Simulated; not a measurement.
# BaTiO3: what the settings do to the optical spectrum

Settings are changed, step by step, from a base run on BaTiO3. The cell comes from an older database entry, whose edges can differ from later determinations, mostly by under a per cent.

Method: DFT, PBE, plane-wave PAW, default files, scalar-relativistic, independent-particle optical response without local fields.

The database entry behind the starting cell differs from later determinations by our own check (c/a about 0.6 % short), so it need not match the best structure at ambient conditions.

In doubt: masses and optical values from hybrid runs of this build are listed as unsure, which bears on optical spectra.

### 1. Set-up

It takes space group P4mm (No. 99, tetragonal). The conventional cell has a = 4.000 Å, b = 4.000 Å, c = 4.018 Å, α = 90.00°, β = 90.00°, γ = 90.00°. Ba has 12 O at 2.79 to 2.88 Å nearest. Nearest to Ti lie 6 O at 1.89 to 2.13 Å. Nearest to O lie 2 Ti at 2.00 Å and 4 Ba at 2.79 to 2.88 Å. Nearest to O lie 2 Ti at 1.89 to 2.13 Å and 4 Ba at 2.83 Å. Farther neighbours and most contacts between anions are not listed.

### 2. Spectrum

The spectrum is a sum over vertical transitions between filled and empty bands at the fixed density, so many empty bands are needed.

input.yaml

```yaml
crystal:
  lattice:
    - [3.9998, 0.0, 0.0]
    - [0.0, 3.9998, 0.0]
    - [0.0, 0.0, 4.018]
  atoms:
    - { symbol: Ba, position: [0.0, 0.0, 0.0] }
    - { symbol: Ti, position: [0.5, 0.5, 0.49] }
    - { symbol: O, position: [0.0, 0.5, 0.517] }
    - { symbol: O, position: [0.5, 0.0, 0.517] }
    - { symbol: O, position: [0.5, 0.5, 0.019] }
kpoints:
  mp_grid: { grid: [6, 6, 6] }
scf:
  occupations: { method: fixed }
hamiltonian:
  xc: pbe
  pseudopotentials: { kind: paw }
output:
  optics:
    e_range: [0, 20]
    de: 0.05
    sigma: 0.15
    nscf_kmesh: { grid: [6, 6, 6] }
    bands: { spectra_wanted_up_to: 20 }
```

Started as:

```
$ dft run input.yaml --threads 4 --pin off --max-ram 8192MiB --backend cpu --events-out ev --progress --plain --runs-dir out
```

Numbers of over 12 decimals in the logs are rounded to 6 here.

What it wrote:

```text
[...]
Crystal: 5 atoms, lattice volume = 64.282 Å³
Basis set: ecut = 420 eV, 1237 PW (Γ)
Bands: 25, of which v1, the nominal top of the filled ones, is band 20 counted from 1 (19 counted from 0)
[...]
Space group: P4mm (ITA 99), of the structure as read, at distance tolerance 4.0e-5 Å
k-points: 40 of 216 (time reversal used)
[...]
preconditioner: auto → Resta (q_TF=auto, 2.521 Å⁻¹)  ε∞=5.9  [insulator: Δε(μ)=1.818 eV  Ē_g=11.893 eV  n_scr=18 (ndim 8)  ℏωp=26.2 eV  f_vac=0.000  ε∞_Penn≈5.9]
[...]
SCF 1 converged in 10 iterations: F = -10159.578205 eV  dr2 = 1.72e-12
[...]
SCF converged after 10 iterations
Free energy (F): -10159.578205 eV
[...]
Fermi energy:    10.302115 eV
[...]
(head of the table of spectra)
# eps_inf(xx yy zz) = 6.685433 6.685433 6.465782
# eps_inf_bands = all
# eps_inf_summed_bands(xx yy zz) = 6.605685 6.605685 6.386090
# eps_inf_completed(xx yy zz) = 6.685433 6.685433 6.465782
# k_sum = mesh_cells
# eps2_relative_error = 0.0009
# eps_inf_relative_error = 0.0039
# f_sum_n_eff(xx yy zz) = 26.466283 26.466283 26.472164 of n_electrons = 40.000000
# f_sum_n_eff_momentum_only(xx yy zz) = 23.083020 23.083020 23.056071
# n_bands = 56
# n_bands_set_by = photon_energy
# valid_up_to_ev = 26.765883
# evaluated_top_ev = 88.150000
# all_electron_strengths = true
# band_completion = completed
# lanczos_steps = 7
# wanted_up_to_ev = 20.000000
# change_inside_cells = 0.0012 (estimated)
```

It took 19 s on 4 threads of Intel Xeon Platinum 8559C (Emerald Rapids), shared host; peak memory 1.3 GiB.

This step gave:

- electronic dielectric constant ε∞, mean over x, y and z (by symmetry where fewer were run): 6.612
- absorption onset, first axis (α over 10⁴ cm⁻¹, or the direct gap if that lies higher): 2.092 eV
- main peak of Im epsilon, first axis: 4.147 eV
- centre of weight of the strongest loss peak in the window: 13.37 eV
- photocurrent from vertical transitions in a film 500 nm thick on a perfect mirror (two passes), AM1.5G, no front reflection, all carriers collected: 12.17 mA/cm²
- least direct gap on the mesh: 2.088 eV
- bands summed: 56
- spectra valid up to: 26.77 eV
- program's estimate of the k-sum error in Im epsilon: 0.09 %
- electrons in the f-sum: 26.47

Table of Im ε by photon energy; read off at these points:

| photon energy (eV) | E ∥ x or y | E ∥ z |
| --- | --- | --- |
| 1.50 | 0 | 0 |
| 2.00 | 0.0905 | 8.5e-4 |
| 2.50 | 2.17 | 0.748 |
| 3.00 | 4.05 | 2.72 |
| 3.50 | 6.14 | 5.68 |
| 4.00 | 9.02 | 9.05 |
| 4.15 | 9.58 | 10.1 |
| 4.50 | 6.52 | 7.68 |
| 5.00 | 3.83 | 4.53 |
| 5.50 | 2.85 | 3.31 |
| 6.00 | 2.74 | 2.92 |
| 6.50 | 3.76 | 4.14 |
| 7.00 | 4.64 | 4.85 |
| 7.50 | 3.96 | 4.07 |
| 8.00 | 3.75 | 4.03 |
| 8.50 | 4.94 | 5.26 |
| 8.75 | 5.25 | 5.31 |
| 8.85 | 5.31 | 5.26 |
| 9.00 | 5.04 | 5.14 |
| 9.50 | 3.99 | 4.34 |
| 10.00 | 4.64 | 4.45 |
| 10.50 | 4.45 | 4.23 |
| 11.00 | 3.55 | 3.56 |
| 11.50 | 2.84 | 2.83 |
| 12.00 | 2.64 | 2.72 |
| 12.50 | 1.40 | 1.40 |
| 13.00 | 1.16 | 1.16 |
| 13.50 | 1.03 | 1.01 |
| 14.00 | 0.803 | 0.821 |
| 14.50 | 0.407 | 0.372 |
| 15.00 | 0.494 | 0.473 |
| 15.50 | 1.32 | 1.32 |
| 16.00 | 1.18 | 1.14 |
| 16.50 | 1.35 | 1.30 |
| 17.00 | 2.12 | 2.05 |
| 17.50 | 2.83 | 2.77 |
| 18.00 | 3.93 | 4.05 |
| 18.50 | 4.62 | 4.61 |
| 19.00 | 5.04 | 4.92 |
| 19.50 | 3.01 | 3.01 |
| 20.00 | 2.22 | 2.16 |

### 3. Base functional on a coarse mesh, 5×5×5

A hybrid is affordable only on a coarse mesh and without interpolation, so the base functional is run as a yardstick in that way too.

input.yaml, the sections that differ from step 2:

```yaml
kpoints:
  mp_grid: { grid: [4, 4, 4] }
scf:
  occupations: { method: fixed }
  n_extra_bands: 18
output:
  optics:
    e_range: [0, 12]
    de: 0.05
    sigma: 0.2
    nscf_kmesh: { grid: [5, 5, 5] }
    kdotp_interpolation: "off"
    bands: scf
# crystal, hamiltonian: as in step 2
```

What it wrote:

```text
[...]
Crystal: 5 atoms, lattice volume = 64.282 Å³
Basis set: ecut = 420 eV, 1237 PW (Γ)
Bands: 38, of which v1, the nominal top of the filled ones, is band 20 counted from 1 (19 counted from 0)
[...]
k-points: 18 of 64 (time reversal used)
[...]
SCF 1 converged in 10 iterations: F = -10159.568598 eV  dr2 = 9.68e-13
[...]
SCF converged after 10 iterations
Free energy (F): -10159.568598 eV
[...]
Fermi energy:    10.303592 eV
[...]
(head of the table of spectra)
# eps_inf(xx yy zz) = 6.298948 6.298948 6.140132
# eps_inf_bands = summed_by_request
# eps_inf_summed_bands(xx yy zz) = 6.298948 6.298948 6.140132
# k_sum = mesh_points (output.optics.kdotp_interpolation: off)
# eps_inf_relative_error = 0.0423
# f_sum_n_eff(xx yy zz) = 18.332214 18.332214 18.439391 of n_electrons = 40.000000
# f_sum_n_eff_momentum_only(xx yy zz) = 16.266283 16.266283 16.334648
# n_bands = 38
# valid_up_to_ev = 11.240532
# loss_band_truncation_warned_of = loss_summed_bands_zz
# evaluated_top_ev = 70.700000
# all_electron_strengths = true
```

The job ended after 2.2 s (4 threads; peak memory 0.62 GiB; 6.9 s of CPU time).

Numbers from this step:

- electronic dielectric constant ε∞, mean over x, y and z (by symmetry where fewer were run): 6.246
- least direct gap on the mesh: 2.079 eV
- bands summed: 38
- spectra valid up to: 11.24 eV
- electrons in the f-sum: 18.33

The sum runs over mesh points 0.31 Å⁻¹ apart with no interpolation, so peaks are partly noise of the mesh and static values carry its error.

The runs together, line E ∥ x or y. The Im ε, E ∥ x or y by photon energy; read off at these points:

| photon energy (eV) | base run | base functional on a coarse mesh, 5×5×5 |
| --- | --- | --- |
| 1.50 | 0 | 1.3e-4 |
| 2.00 | 0.0905 | 0.712 |
| 2.50 | 2.17 | 2.41 |
| 3.00 | 4.05 | 2.49 |
| 3.50 | 6.14 | 6.80 |
| 3.90 | 8.22 | 9.61 |
| 4.00 | 9.02 | 9.22 |
| 4.15 | 9.58 | 9.03 |
| 4.50 | 6.52 | 7.05 |
| 5.00 | 3.83 | 3.47 |
| 5.50 | 2.85 | 3.64 |
| 6.00 | 2.74 | 1.45 |
| 6.50 | 3.76 | 4.66 |
| 7.00 | 4.64 | 2.46 |
| 7.50 | 3.96 | 5.19 |
| 8.00 | 3.75 | 1.78 |
| 8.50 | 4.94 | 6.63 |
| 8.65 | 5.09 | 7.00 |
| 8.85 | 5.31 | 6.11 |
| 9.00 | 5.04 | 4.86 |
| 9.50 | 3.99 | 4.36 |
| 10.00 | 4.64 | 4.61 |
| 10.50 | 4.45 | 3.46 |
| 11.00 | 3.55 | 4.26 |
| 11.50 | 2.84 | - |
| 12.00 | 2.64 | - |
| 12.50 | 1.40 | - |
| 13.00 | 1.16 | - |
| 13.50 | 1.03 | - |
| 14.00 | 0.803 | - |
| 14.50 | 0.407 | - |
| 15.00 | 0.494 | - |
| 15.50 | 1.32 | - |
| 16.00 | 1.18 | - |
| 16.50 | 1.35 | - |
| 17.00 | 2.12 | - |
| 17.50 | 2.83 | - |
| 18.00 | 3.93 | - |
| 18.50 | 4.62 | - |
| 19.00 | 5.04 | - |
| 19.50 | 3.01 | - |
| 20.00 | 2.22 | - |

ε∞ goes from 6.61 to 6.25 and the least direct gap goes from 2.09 to 2.08 eV, in 12 % of the base run's time. The lines are 0.2 eV wide here and 0.15 eV there, which moves peaks by itself. This run lacks the estimate for the higher bands; the summed bands alone gave 6.53 in the other.

### 4. Hybrid HSE06

With a share of exact exchange the empty bands move up; the electron-hole attraction is still left out at this level.

This step: DFT, HSE06, plane-wave PAW, default files, scalar-relativistic, independent-particle optical response without local fields.

input.yaml, as its differences from that of step 3:

```diff
@@ -17,3 +17,3 @@
 hamiltonian:
-  xc: pbe
+  xc: hse06
   pseudopotentials: { kind: paw }
@@ -25,3 +25,2 @@
     nscf_kmesh: { grid: [5, 5, 5] }
-    kdotp_interpolation: "off"
     bands: scf
```

What it wrote:

```text
[...]
Crystal: 5 atoms, lattice volume = 64.282 Å³
Basis set: ecut = 420 eV, 1237 PW (Γ)
Bands: 38, of which v1, the nominal top of the filled ones, is band 20 counted from 1 (19 counted from 0)
[...]
k-points: 18 of 64 (time reversal used)
[...]
SCF 4 converged in 4 iterations: F = -10163.451616 eV  dr2 = 8.27e-12
[...]
Free energy (F): -10163.451616 eV
[...]
Fermi energy:    9.283921 eV
[...]
(head of the table of spectra)
# eps_inf(xx yy zz) = 4.546647 4.546647 4.516449
# eps_inf_bands = summed_by_request
# eps_inf_summed_bands(xx yy zz) = 4.546647 4.546647 4.516449
# k_sum = mesh_points (a hybrid's exchange is known at the k-points alone)
# f_sum_n_eff(xx yy zz) = 20.822171 20.822171 20.941857 of n_electrons = 40.000000
# f_sum_n_eff_momentum_only(xx yy zz) = 14.557439 14.557439 14.605238
# n_bands = 38
# valid_up_to_ev = 11.897952
# evaluated_top_ev = 77.400000
# all_electron_strengths = true
```

It took 4.5 min on 4 threads; peak memory 1.8 GiB.

Read-outs, printed or worked out from the files:

| Quantity | Value |
| --- | --- |
| electronic dielectric constant ε∞, mean over x, y and z (by symmetry where fewer were run) | 4.537 |
| least direct gap on the mesh | 3.470 eV |
| spectra valid up to | 11.90 eV |
| electrons in the f-sum | 20.82 |

The sum runs over mesh points 0.31 Å⁻¹ apart with no interpolation, so peaks are partly noise of the mesh and static values carry its error.

The Im ε, E ∥ x or y has structure finer than the step of the table below, so its rows give means over 0.5 eV, whole bins alone (the curve runs from 0 to 11.2 eV). Peaks (eV: height): yardstick 3.90: 9.61, 5.65: 4.71, 6.40: 5.33, 7.40: 5.79, 8.65: 7.00, 10.20: 5.09, 11.00: 4.26; hybrid HSE06 5.95: 8.44, 6.65: 4.07, 7.15: 3.96, 8.05: 4.57, 9.05: 5.15, 10.45: 6.85.

The runs together, line E ∥ x or y. Im ε, E ∥ x or y against photon energy; means over each step:

| photon energy (eV) | yardstick | hybrid HSE06 |
| --- | --- | --- |
| 1.0 | 0 | 0 |
| 1.5 | 0.00449 | 0 |
| 2.0 | 0.845 | 0 |
| 2.5 | 2.16 | 0 |
| 3.0 | 2.50 | 0.0144 |
| 3.5 | 6.61 | 0.655 |
| 4.0 | 9.29 | 1.20 |
| 4.5 | 6.95 | 1.82 |
| 5.0 | 3.61 | 4.61 |
| 5.5 | 3.97 | 6.79 |
| 6.0 | 2.36 | 6.94 |
| 6.5 | 3.98 | 3.46 |
| 7.0 | 2.90 | 3.42 |
| 7.5 | 4.73 | 1.69 |
| 8.0 | 2.45 | 3.45 |
| 8.5 | 6.31 | 2.13 |
| 9.0 | 5.07 | 4.35 |
| 9.5 | 4.04 | 2.08 |
| 10.0 | 4.40 | 3.96 |
| 10.5 | 3.66 | 6.09 |

Against “base functional on a coarse mesh, 5×5×5”: ε∞ goes from 6.25 to 4.54 and the least direct gap goes from 2.08 to 3.47 eV, at 123 times that run's time.

### 5. Functional LDA

Another local or semilocal functional on the same cell shows how much of the result is the choice of functional.

This step: DFT, LDA, plane-wave PAW, default files, scalar-relativistic, independent-particle optical response without local fields.

input.yaml, as its differences from that of step 4:

```diff
@@ -12,8 +12,7 @@
 kpoints:
-  mp_grid: { grid: [4, 4, 4] }
+  mp_grid: { grid: [6, 6, 6] }
 scf:
   occupations: { method: fixed }
-  n_extra_bands: 18
 hamiltonian:
-  xc: hse06
+  xc: lda
   pseudopotentials: { kind: paw }
@@ -21,6 +20,6 @@
   optics:
-    e_range: [0, 12]
+    e_range: [0, 20]
     de: 0.05
-    sigma: 0.2
-    nscf_kmesh: { grid: [5, 5, 5] }
-    bands: scf
+    sigma: 0.15
+    nscf_kmesh: { grid: [6, 6, 6] }
+    bands: { spectra_wanted_up_to: 20 }
```

What it wrote:

```text
[...]
Crystal: 5 atoms, lattice volume = 64.282 Å³
Basis set: ecut = 420 eV, 1237 PW (Γ)
Bands: 25, of which v1, the nominal top of the filled ones, is band 20 counted from 1 (19 counted from 0)
[...]
k-points: 40 of 216 (time reversal used)
[...]
SCF 1 converged in 11 iterations: F = -9904.412134 eV  dr2 = 6.36e-12
[...]
SCF converged after 11 iterations
Free energy (F): -9904.412134 eV
[...]
Fermi energy:    9.919257 eV
[...]
(head of the table of spectra)
# eps_inf(xx yy zz) = 6.882600 6.882600 6.637198
# eps_inf_bands = all
# eps_inf_summed_bands(xx yy zz) = 6.803239 6.803239 6.557876
# eps_inf_completed(xx yy zz) = 6.882600 6.882600 6.637198
# k_sum = mesh_cells
# eps2_relative_error = 0.0009
# eps_inf_relative_error = 0.0039
# f_sum_n_eff(xx yy zz) = 26.495653 26.495653 26.500368 of n_electrons = 40.000000
# f_sum_n_eff_momentum_only(xx yy zz) = 23.220783 23.220783 23.192699
# n_bands = 56
# n_bands_set_by = photon_energy
# valid_up_to_ev = 26.545990
# evaluated_top_ev = 87.250000
# all_electron_strengths = true
# band_completion = completed
# lanczos_steps = 7
# wanted_up_to_ev = 20.000000
# change_inside_cells = 0.0012 (estimated)
```

The job ended after 19 s (4 threads; peak memory 1.4 GiB; 74 s of CPU time).

This step gave:

| Property | Result |
| --- | --- |
| electronic dielectric constant ε∞, mean over x, y and z (by symmetry where fewer were run) | 6.801 |
| absorption onset, first axis (α over 10⁴ cm⁻¹, or the direct gap if that lies higher) | 2.007 eV |
| main peak of Im epsilon, first axis | 4.104 eV |
| photocurrent from vertical transitions in a film 500 nm thick on a perfect mirror (two passes), AM1.5G, no front reflection, all carriers collected | 13.92 mA/cm² |
| least direct gap on the mesh | 2.002 eV |
| bands summed | 56 |
| spectra valid up to | 26.55 eV |
| electrons in the f-sum | 26.50 |

The runs together, line E ∥ x or y. Table of Im ε, E ∥ x or y by photon energy; read off at these points:

| photon energy (eV) | base run | functional LDA |
| --- | --- | --- |
| 1.0 | 0 | 0 |
| 2.0 | 0.0905 | 0.275 |
| 3.0 | 4.05 | 4.27 |
| 4.0 | 9.02 | 9.37 |
| 4.2 | 9.52 | 9.48 |
| 5.0 | 3.83 | 3.75 |
| 6.0 | 2.74 | 2.73 |
| 7.0 | 4.64 | 4.75 |
| 8.0 | 3.75 | 4.06 |
| 8.8 | 5.30 | 5.45 |
| 9.0 | 5.04 | 5.02 |
| 10.0 | 4.64 | 4.74 |
| 11.0 | 3.55 | 3.57 |
| 12.0 | 2.64 | 2.68 |
| 13.0 | 1.16 | 1.20 |
| 14.0 | 0.803 | 0.845 |
| 15.0 | 0.494 | 0.913 |
| 16.0 | 1.18 | 1.25 |
| 17.0 | 2.12 | 2.40 |
| 18.0 | 3.93 | 4.06 |
| 19.0 | 5.04 | 4.86 |
| 20.0 | 2.22 | 1.82 |

ε∞ goes from 6.61 to 6.80, the least direct gap goes from 2.09 to 2.00 eV, the onset goes from 2.09 to 2.01 eV and the main peak goes from 4.15 to 4.10 eV, at about the same cost.

### 6. Functional r2SCAN

Against step 2, at the same geometry, the functional and the cutoff change.

One rung up from the GGA: a meta-GGA.

This step: DFT, r2SCAN, plane-wave PAW, default files, scalar-relativistic, independent-particle optical response without local fields.

input.yaml, as its differences from that of step 5:

```diff
@@ -16,3 +16,3 @@
 hamiltonian:
-  xc: lda
+  xc: r2scan
   pseudopotentials: { kind: paw }
```

Total energies of two functionals don't compare. The cutoff isn't typed and follows the default for these files.

What it wrote:

```text
[...]
Crystal: 5 atoms, lattice volume = 64.282 Å³
Basis set: ecut = 500 eV, 1647 PW (Γ), exchange–correlation on 120×120×120 points (64 copies of the dense FFT grid, shifted against one another)
Bands: 25, of which v1, the nominal top of the filled ones, is band 20 counted from 1 (19 counted from 0)
[...]
k-points: 40 of 216 (time reversal used)
[...]
SCF 1 converged in 11 iterations: F = -10183.806469 eV  dr2 = 7.26e-13
[...]
SCF converged after 11 iterations
Free energy (F): -10183.806469 eV
[...]
Fermi energy:    9.992033 eV
[...]
(head of the table of spectra)
# eps_inf(xx yy zz) = 5.935105 5.935105 5.786503
# eps_inf_bands = all
# eps_inf_summed_bands(xx yy zz) = 5.856559 5.856559 5.708056
# eps_inf_completed(xx yy zz) = 5.935105 5.935105 5.786503
# k_sum = mesh_cells
# eps2_relative_error = 0.0009
# eps_inf_relative_error = 0.0039
# f_sum_n_eff(xx yy zz) = 27.577316 27.577316 27.586088 of n_electrons = 40.000000
# f_sum_n_eff_momentum_only(xx yy zz) = 22.058366 22.058366 22.035562
# n_bands = 56
# n_bands_set_by = photon_energy
# valid_up_to_ev = 28.174177
# evaluated_top_ev = 91.950000
# all_electron_strengths = true
# band_completion = completed
# lanczos_steps = 8
# wanted_up_to_ev = 20.000000
# change_inside_cells = 0.0012 (estimated)
```

The job ended after 26 s (4 threads; peak memory 1.5 GiB).

This step gave:

```
electronic dielectric constant ε∞, mean over x, y and z (by symmetry where fewer were run)                                                          : 5.886
absorption onset, first axis (α over 10⁴ cm⁻¹, or the direct gap if that lies higher)                                                               : 2.448 eV
main peak of Im epsilon, first axis                                                                                                                 : 4.526 eV
centre of weight of the strongest loss peak in the window                                                                                           : 13.97 eV
photocurrent from vertical transitions in a film 500 nm thick on a perfect mirror (two passes), AM1.5G, no front reflection, all carriers collected : 6.575 mA/cm²
least direct gap on the mesh                                                                                                                        : 2.442 eV
spectra valid up to                                                                                                                                 : 28.17 eV
electrons in the f-sum                                                                                                                              : 27.58
```

(Part 1 of 2 ends here.)

[Logs are printed without paths, hosts, clocks, repeated set-up lines and the standing remarks that a program may print on its own settings, such as how far it seeks lower states.]

[Hosts, paths, dates, database ids (printed as entryN), source tags and the programs' standing remarks are cut or masked in the printed files.]
